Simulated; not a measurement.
# F_i (4-fold void) (0) in a 64-atom cell of KAsF6 (R-3), part 2 of 2

One charge state (0) of a self-interstitial in KAsF6 (R-3), run in a cell of 64 host atoms with 1 F put in.

Plane-wave PAW DFT, PBEsol; relaxation and single points of a defect supercell.

So far: Starting point; Geometry, PBEsol.

### Step 2. Geometry, PBEsol (continued)

Level of this step: plane-wave PAW DFT, PBEsol; relaxation of all atoms of a defect supercell.

Relaxation path (22 of 32):

```csv
step,energy less that of the first step (eV),largest force component (eV/Å)
1,0.0000,3.5443
2,-1.7950,2.2776
4,-2.6630,0.2216
5,-2.7136,0.1076
7,-2.7359,0.0719
8,-2.7424,0.0629
10,-2.7521,0.0792
11,-2.7558,0.1089
13,-2.7610,0.1133
14,-2.7627,0.0744
16,-2.7808,0.3246
17,-2.8082,0.4910
19,-2.9129,0.0509
20,-2.9129,0.0511
22,-2.9199,0.0246
23,-2.9228,0.0292
25,-2.9284,0.0510
26,-2.9328,0.0086
28,-2.9261,0.2079
29,-2.9374,0.0396
31,-2.9392,0.0324
32,-2.9396,0.0171
```

Relaxation steps 21, 28 were tried and not accepted.

The atoms that moved most (Å, from the sites as typed, ahead of the random displacement, the mean shift of all atoms taken out):

```csv
atom,dx,dy,dz,length
F65,0.813,-0.688,0.263,1.097
F4,-0.177,0.240,-0.589,0.661
F14,0.153,-0.221,0.586,0.644
F43,-0.001,0.243,0.296,0.383
F39,-0.025,-0.219,-0.301,0.373
F27,-0.099,0.306,-0.037,0.324
F32,0.008,0.168,0.273,0.321
F21,-0.033,-0.146,-0.279,0.317
```

The largest force component ends at 0.0171 eV/Å, within the tolerance of 0.02 eV/Å. The energy fell by 2.94 eV, counted from the randomly displaced start.

Neighbours of F65 at the end:

```csv
atom,distance (Å)
F14,2.068
F4,2.073
K9,2.594
K1,2.594
F7,2.759
F11,2.762
F16,2.969
F5,2.976
F23,3.034
```

### Step 3. Single point

The relaxed structure is kept and the sampling changed to a 2×2×2 shifted mesh. This run also reports how far each state near the gap is spread, and the spin density at the nuclei.

The sampling is now a 2×2×2 shifted mesh.

q0_M1.point/input.yaml reads:

```yaml
crystal:
  checkpoint: "../q0_M1.relax.run"
  host: checkpoint
basis:
  ecutwfc: 420
  xc_grid: 2
hamiltonian:
  xc: pbesol
kpoints:
  mp_grid: { grid: [2, 2, 2], shift: [0.5, 0.5, 0.5] }
magnetization:
  spin_polarized: true
  initial_magnetization: 1
  spin_locking: { lock_magnetization: hard }
scf:
  occupations: { method: fermi_dirac, width: 0.01 }
  max_iter: 60
output:
  forces: true
  eigenvalues: true
  charged_corrections:
    epsilon: [1.98, 1.98, 2.03]
    static_epsilon: [8.0, 8.0, 5.61]
    defect_position: [0.203606, 0.314095, 0.427693]
  eigenstates: { localisation: true }
  populations: true
  efg: {}
checkpoint:
  read: "../q0_M1.relax.run"
  write: "../q0_M1.point.run"
  compress: false
  write_wavefunctions: false
  write_every: 100000
```

On the command line:

```console
dft run input.yaml --threads 4 --pin off --max-ram 7536MiB --backend cpu --events-out ev --progress --plain --runs-dir out
```

Numbers of over 12 decimals in the logs are rounded to 6 here.

Log:

```text
[...]
crystal.checkpoint: the structure is that of <dir>, a `relax` run, at its step 32: its result, under pbesol at a charge of 0 e; 65 atoms read, 0 with a starting moment; crystal.structure_sha256 for this input is
[...]
Crystal: 65 atoms, lattice volume = 929.417 Å³
Basis set: ecut = 420 eV, 18215 PW (Γ), exchange–correlation on 144×144×144 points (8 copies of the dense FFT grid, shifted against one another)
Bands: 333, of which v1, the nominal top of the filled ones, is band 268 counted from 1 (267 counted from 0)
Symmetry: 1 space group operations
[...]
k-points: 4 of 8 (time reversal used)
[...]
Stability of the state it starts from, as read at its close in the collinear treatment: not read negative (Ritz values of 1 − χ₀K, real part plus size of imaginary part, from 1.1 to 1.3, by its mixing steps under no symmetry); [...]
Starting moments: Σ|m| = 1 μB on 65 of 65 sites; this step starts from the density that it was given
[...]
iter 1 solved again at ethr=4.23e-8 eV; its pass at ethr=3.10e-3 eV (dr2=2.26e-4 eV) is discarded
[...]
SCF iter   3: F=-89873.259051 eV  HF=-89873.259051 eV  |F-HF|=5.99e-8  |Δ(HF+E_count)|=   1.34e-6  Δρ=1.60e-6 (↑1.40e-6 ↓1.60e-6)  dr2=2.72e-8  dr2_m=1.42e-9  M=1.000 μB ∫|m|=1.093 μB  ethr=1.87e-11  ⟨swp⟩=8.1  Hψ=10694  notcnv=0
SCF 1 converged in 3 iterations: F = -89873.259051 eV  dr2 = 2.72e-8
[...]
SCF converged after 3 iterations
Magnetization: 1.0000 μB (268.0000 up, 267.0000 down)
Absolute magnetization: 1.0948 μB (∫|ρ↑−ρ↓|, with the PAW one-centre terms)
[...]
Per-site moments (μB) at R_I (Å): [(-0.000645763, 1.070140), (-1.2688875591709267e-6, 0.720046), (-5.887452604233635e-7, 0.723066), [... 62 left out ...]
Free energy (F): -89873.259051 eV
[...]
Internal energy: -89873.259051 eV  (E = F + TS)
E sigma→0 (E₀):  -89873.259051 eV
Fermi energy:    1.731022 (↑ 3.436471, ↓ 1.731022) eV
[...]
--- Forces (eV/Å), atoms counted from 1 ---
  atom   1  K     -0.00165952    -0.00072393    -0.00359728
  atom   2  As     0.00203076    -0.00341982    -0.00001010
  [... 1 atom left out ...]
  atom   4  F     -0.00061608    -0.00509878     0.00355965
  atom   5  F     -0.00360257     0.00141430     0.00408231
  [... 5 atoms left out ...]
  atom  11  F      0.00108876     0.00392978     0.00033405
  [... 2 atoms left out ...]
  atom  14  F     -0.00098165     0.01720932     0.00271296
  [... 8 atoms left out ...]
  atom  23  F      0.00115995     0.00019619    -0.00196473
  [... 2 atoms left out ...]
  atom  26  As     0.00760729    -0.01316289    -0.00755649
  [... 10 atoms left out ...]
  atom  37  F     -0.00444895     0.00279429    -0.00090298
  [... 20 atoms left out ...]
  atom  58  As     0.00352379    -0.01560810     0.00128781
  [... 6 atoms left out ...]
  atom  65  F     -0.00333796    -0.00016753    -0.00366586
  max |Σ_I F_I| component: 2.42e-6 eV/Å
--- PAW observables at the nuclei: V_zz in 10²¹ V/m², potentials from the cell's mean, atoms counted from 1 ---
  atom   1  K  V_zz =    -1.523280   η = 0.2325   by run symmetry: allowed
            electrostatic potential = -2063.974385 V   contact ρ = 34664.415994 e/Å³   contact ρ_s (e/Å³): all electrons -0.025097, valence -0.025161
  [... 4 lines on atoms farther from the defect left out ...]
  atom   4  F  V_zz =   +17.799825   η = 0.4735   by run symmetry: allowed
[...]
atom   5  F  V_zz =   +19.699352   η = 0.0811   by run symmetry: allowed
[...]
atom  11  F  V_zz =   +19.673225   η = 0.0886   by run symmetry: allowed
[...]
atom  14  F  V_zz =   +17.758181   η = 0.4832   by run symmetry: allowed
[...]
atom  23  F  V_zz =   +19.832650   η = 0.0577   by run symmetry: allowed
[...]
atom  26  As V_zz =    -0.763590   η = 0.7344   by run symmetry: allowed
[...]
atom  37  F  V_zz =   +19.649781   η = 0.0858   by run symmetry: allowed
[...]
atom  58  As V_zz =    -0.830040   η = 0.9702   by run symmetry: allowed
[...]
atom  65  F  V_zz =   +36.468380   η = 0.1152   by run symmetry: allowed
[...]
--- Band table (eV; the first three rows and the last of 8) ---
[...]
[... further k-points left out ...]
--- Löwdin populations: 65 sites ---
  site symbol       q [e]    m [muB]
     0      K      8.1800    -0.0010
     1     As     12.7716    -0.0000
  [... 1 atom left out ...]
     3      F      7.3645     0.1339
     4      F      7.4497     0.0003
  [... 5 atoms left out ...]
    10      F      7.4501     0.0002
  [... 2 atoms left out ...]
    13      F      7.3633     0.1362
  [... 8 atoms left out ...]
    22      F      7.4418    -0.0008
  [... 2 atoms left out ...]
    25     As     12.7724    -0.0001
  [... 10 atoms left out ...]
    36      F      7.4494    -0.0006
  [... 20 atoms left out ...]
    57     As     12.7704    -0.0016
  [... 6 atoms left out ...]
    64      F      7.2320     0.7070
  spilling = 0.004880 (of n_electrons = 535.000000)
```

Run time: 3.1 min. Hardware: 4 threads of Arm Neoverse V1, shared host; peak memory 5.7 GiB; 12 min of CPU time.

Under PBEsol at a 2×2×2 shifted mesh the largest force component on this structure is 0.02 eV/Å.

From eigenstates.tsv, first k-point; energies on the run's zero. The participation number counts the atoms that a state is spread over, of 65; bands count from 0.

```csv
spin,band,energy (eV),occupation,participation,largest share on,share
down,261,0.418,1.00,18.4,F11,0.08
down,262,0.433,1.00,31.9,F38,0.05
down,263,0.493,1.00,18.7,F30,0.08
down,264,0.557,1.00,23.0,F64,0.07
down,265,0.611,1.00,2.5,F65,0.62
down,266,1.040,1.00,1.6,F65,0.80
down,267,2.421,0.00,2.1,F65,0.67
down,268,6.282,0.00,48.1,As50,0.05
down,269,6.529,0.00,24.6,As2,0.09
down,270,6.564,0.00,40.2,As10,0.07
down,271,6.609,0.00,18.6,As34,0.12
up,262,0.416,1.00,15.9,F55,0.09
up,263,0.430,1.00,32.2,F38,0.05
up,264,0.486,1.00,16.2,F65,0.13
up,265,0.552,1.00,21.9,F7,0.08
up,266,0.585,1.00,6.5,F65,0.34
up,267,0.718,1.00,4.7,F65,0.32
up,268,6.272,0.00,48.2,As50,0.05
up,269,6.515,0.00,24.6,As58,0.09
up,270,6.551,0.00,39.1,As10,0.07
up,271,6.608,0.00,18.7,As34,0.12
up,272,6.656,0.00,23.6,As2,0.09
```

Under PBEsol at the first k-point of a 2×2×2 shifted mesh, the highest filled state is spin down, spread over 2 of 65 atoms, and the lowest empty one, 1.38 eV above it, is spin down, spread over 2 of 65 atoms.

Löwdin populations of the atoms near the centre, and their excess over far atoms of the same element, which can also hold differences between inequivalent host sites (the log counts sites from 0):

```csv
atom,distance from the centre (Å),electrons,excess
F65,1.10,7.232,-0.222
F5,1.99,7.450,-0.004
K1,2.04,8.180,0.004
F4,2.14,7.364,-0.089
F23,2.42,7.442,-0.012
F11,2.47,7.450,-0.004
F14,2.53,7.363,-0.090
As26,3.05,12.772,0.001
```

The largest moments in the atoms' spheres: F65 0.68, F14 0.13, F4 0.13, F43 0.01, F39 0.01, F32 0.00 μB.

Isotropic hyperfine couplings from the contact spin densities (Fermi contact term with core polarisation, no dipolar part), the largest:

```csv
atom,isotope,distance from the centre (Å),contact spin density (e/Å³),A (MHz)
F14,19F,2.53,0.547,340.7
F4,19F,2.14,0.539,336.3
F65,19F,1.10,0.164,102.2
F43,19F,4.68,0.0108,6.7
F39,19F,4.34,0.0107,6.6
As58,75As,3.30,-0.0548,-6.2
As10,75As,3.75,-0.0531,-6.0
F7,19F,3.40,-0.00669,-4.2
F11,19F,2.47,-0.00667,-4.2
F23,19F,2.42,-0.00645,-4.0
```

### Step 4. One more run at this charge

The same structure is run with another model, to see what that does to the forces and levels; the change is named below.

q0_M1.try0/input.yaml reads:

```yaml
crystal:
  lattice:
    - [7.45954646, 4.30677116, 4.82164647]
    - [-7.45954646, 4.30677116, 4.82164647]
    - [0.0, -8.61354232, 4.82164647]
  atoms:
    - { symbol: K, position: [0.25578523, 0.25495059, 0.23830093] }
    - { symbol: As, position: [0.00058493, 0.0031058, -0.00403432] }
[... 1 atom line left out ...]
    - { symbol: F, position: [0.06857763, 0.11870859, 0.40323963] }
    - { symbol: F, position: [0.03869687, 0.3970185, 0.36272026] }
[... 1 atom line left out ...]
    - { symbol: F, position: [0.35940123, 0.02902862, 0.38232562] }
[... 1 atom line left out ...]
    - { symbol: K, position: [0.24273689, 0.24580987, 0.76052292] }
[... 1 atom line left out ...]
    - { symbol: F, position: [0.13875426, 0.47221538, 0.61628294] }
[... 2 atom lines left out ...]
    - { symbol: F, position: [0.43010984, 0.38239145, 0.59572747] }
[... 8 atom lines left out ...]
    - { symbol: F, position: [0.35692245, 0.52332278, 0.41277677] }
[... 2 atom lines left out ...]
    - { symbol: As, position: [0.00075837, 0.50741655, 0.50203515] }
[... 10 atom lines left out ...]
    - { symbol: F, position: [0.53629798, 0.37985949, 0.38082621] }
[... 20 atom lines left out ...]
    - { symbol: As, position: [0.51348815, 0.5094014, 0.5118874] }
[... 6 atom lines left out ...]
    - { symbol: F, position: [0.24957501, 0.2506425, 0.49952789] }
  host:
    repeats: [2, 2, 2]
    atoms:
      - { symbol: K, position: [0.5, 0.5, 0.5] }
      - { symbol: As, position: [0.0, 0.0, 0.0] }
      # ... 6 more atoms of the perfect host
basis:
  ecutwfc: 420
  xc_grid: 2
hamiltonian:
  xc: pbesol
  dispersion: d3bjatm
kpoints:
  mp_grid: { grid: [1, 1, 1], shift: [0.25, 0.25, 0.25] }
magnetization:
  spin_polarized: true
  initial_magnetization: 1
  spin_locking: { lock_magnetization: hard }
scf:
  occupations: { method: fixed }
  max_iter: 60
output:
  forces: true
  eigenvalues: true
  charged_corrections:
    epsilon: [1.98, 1.98, 2.03]
    static_epsilon: [8.0, 8.0, 5.61]
    defect_position: [0.203606, 0.314095, 0.427693]
```

Log:

```text
[...]
Crystal: 65 atoms, lattice volume = 929.417 Å³
Basis set: ecut = 420 eV, 18215 PW (Γ), exchange–correlation on 144×144×144 points (8 copies of the dense FFT grid, shifted against one another)
Bands: 333, of which v1, the nominal top of the filled ones, is band 268 counted from 1 (267 counted from 0)
Symmetry: 1 space group operations
[...]
k-points: 1
[...]
Starting moments: Σ|m| = 1 μB on 65 of 65 sites
[...]
SCF iter   1: F=—  HF=-89908.432241 eV  |F-HF|=—  |Δ(HF+E_count)|=         —  Δρ=5.16e-2 (↑4.67e-2 ↓5.16e-2)  dr2=6.37e1  dr2_m=1.17e0  M=1.000 μB ∫|m|=1.090 μB  β_m=0.30  ethr=3.10e-3  ⟨swp⟩=4.0  Hψ=2542  notcnv=0  defer=118
[...]
SCF iter  14: F=-89878.336628 eV  HF=-89878.336628 eV  |F-HF|=5.82e-11  |Δ(HF+E_count)|=  4.80e-10  Δρ=6.83e-7 (↑4.40e-7 ↓6.83e-7)  dr2=1.37e-8  dr2_m=4.55e-10  M=1.000 μB ∫|m|=1.093 μB  ethr=1.87e-11  ⟨swp⟩=3.0  Hψ=1744  notcnv=0
SCF 1 converged in 14 iterations: F = -89878.336628 eV  dr2 = 1.37e-8
[...]
SCF converged after 14 iterations
[...]
Magnetization: 1.0000 μB (268.0000 up, 267.0000 down)
Absolute magnetization: 1.0947 μB (∫|ρ↑−ρ↓|, with the PAW one-centre terms)
[...]
Per-site moments (μB) at R_I (Å): [(-0.000645397, 1.070140), (-9.872406601067814e-7, 0.720046), (-1.1527534633932288e-6, 0.723066), [... 62 left out ...]
Free energy (F): -89878.336628 eV
[...]
Internal energy: -89878.336628 eV  (E = F + TS)
E sigma→0 (E₀):  -89878.336628 eV
Fermi energy:    1.040278 (↑ 0.717564, ↓ 1.040278) eV
[...]
--- Forces (eV/Å), atoms counted from 1 ---
  atom   1  K     -0.00183937    -0.00282458    -0.00298213
  atom   2  As     0.00214241    -0.00433819    -0.00114919
  [... 1 atom left out ...]
  atom   4  F     -0.00030253    -0.00432460     0.00417077
  atom   5  F     -0.00271250     0.00134931     0.00404147
  [... 5 atoms left out ...]
  atom  11  F      0.00170753     0.00326721     0.00029254
  [... 2 atoms left out ...]
  atom  14  F     -0.00128058     0.01640208     0.00208361
  [... 8 atoms left out ...]
  atom  23  F      0.00111388     0.00118049    -0.00180699
  [... 2 atoms left out ...]
  atom  26  As     0.00833961    -0.01313106    -0.00727179
  [... 10 atoms left out ...]
  atom  37  F     -0.00388315     0.00305414    -0.00088935
  [... 20 atoms left out ...]
  atom  58  As     0.00311078    -0.01534632     0.00268592
  [... 6 atoms left out ...]
  atom  65  F     -0.00333879    -0.00017046    -0.00363736
  max |Σ_I F_I| component: 1.41e-5 eV/Å
--- Band table (eV) ---
[...]
```

Run time: 69 s. Hardware: 4 threads; peak memory 3.1 GiB.

The change under test: hamiltonian.dispersion = "d3bjatm". Keys that steer the run, such as step limits, occupations and the start, can differ too, as the input shows.

The dispersion term adds to the total energy, which moves by -5.08 eV. The largest force component is 0.016 eV/Å, against 0.017 at the end of the first run.

### Step 5. What came out

- charge: 0
- total moment: 1.00 μB, locked in the input
- energy gained in the first finished relaxation of this state as set up: 2.94 eV, from the start as set up
- largest displacement from the places given at the start: 1.10 Å
- neighbours of F65: F 2.07, F 2.07, K 2.59, K 2.59, F 2.76, F 2.76 Å
- highest filled state at the first k-point: spin down, spread over 2 of 65 atoms
- lowest empty state at the first k-point: 1.38 eV above it, spin down, spread over 2 of 65 atoms
- largest moment in an atom's sphere: 0.68 μB on F65
- largest contact hyperfine coupling: 341 MHz (19F, F14)

At charge 0 the cell relaxes by 2.94 eV from its start (a figure that depends in part on that start) in its first finished relaxation; after the last one (PBEsol) atoms stand up to 1.10 Å from the places given at the start; at the first k-point the highest filled state is spread over 2 of 65 atoms and the lowest empty one lies 1.38 eV above it. The energy fell by 2.940 eV from the randomly displaced start; against the sites as typed, F65 ends farthest off, by 1.10 Å, once the mean shift is taken out. F65 ends 1.10 Å from where it was put, so the defect's name tells the start alone. Keep in mind: PBEsol makes the gap too small and tends to spread out bound carriers.

[Logs are printed without paths, hosts, clocks, repeated set-up lines and the standing remarks that a program may print on its own settings, such as how far it seeks lower states.]

[Hosts, paths, dates, database ids (printed as entryN), source tags and the programs' standing remarks are cut or masked in the printed files.]

[A defect's name tells the site on which it was built; relaxed atoms can leave that site.]

[For some hosts the program warned that the k-mesh of the response run may be too coarse for force constants and the static dielectric constant; such warnings are not shown here.]
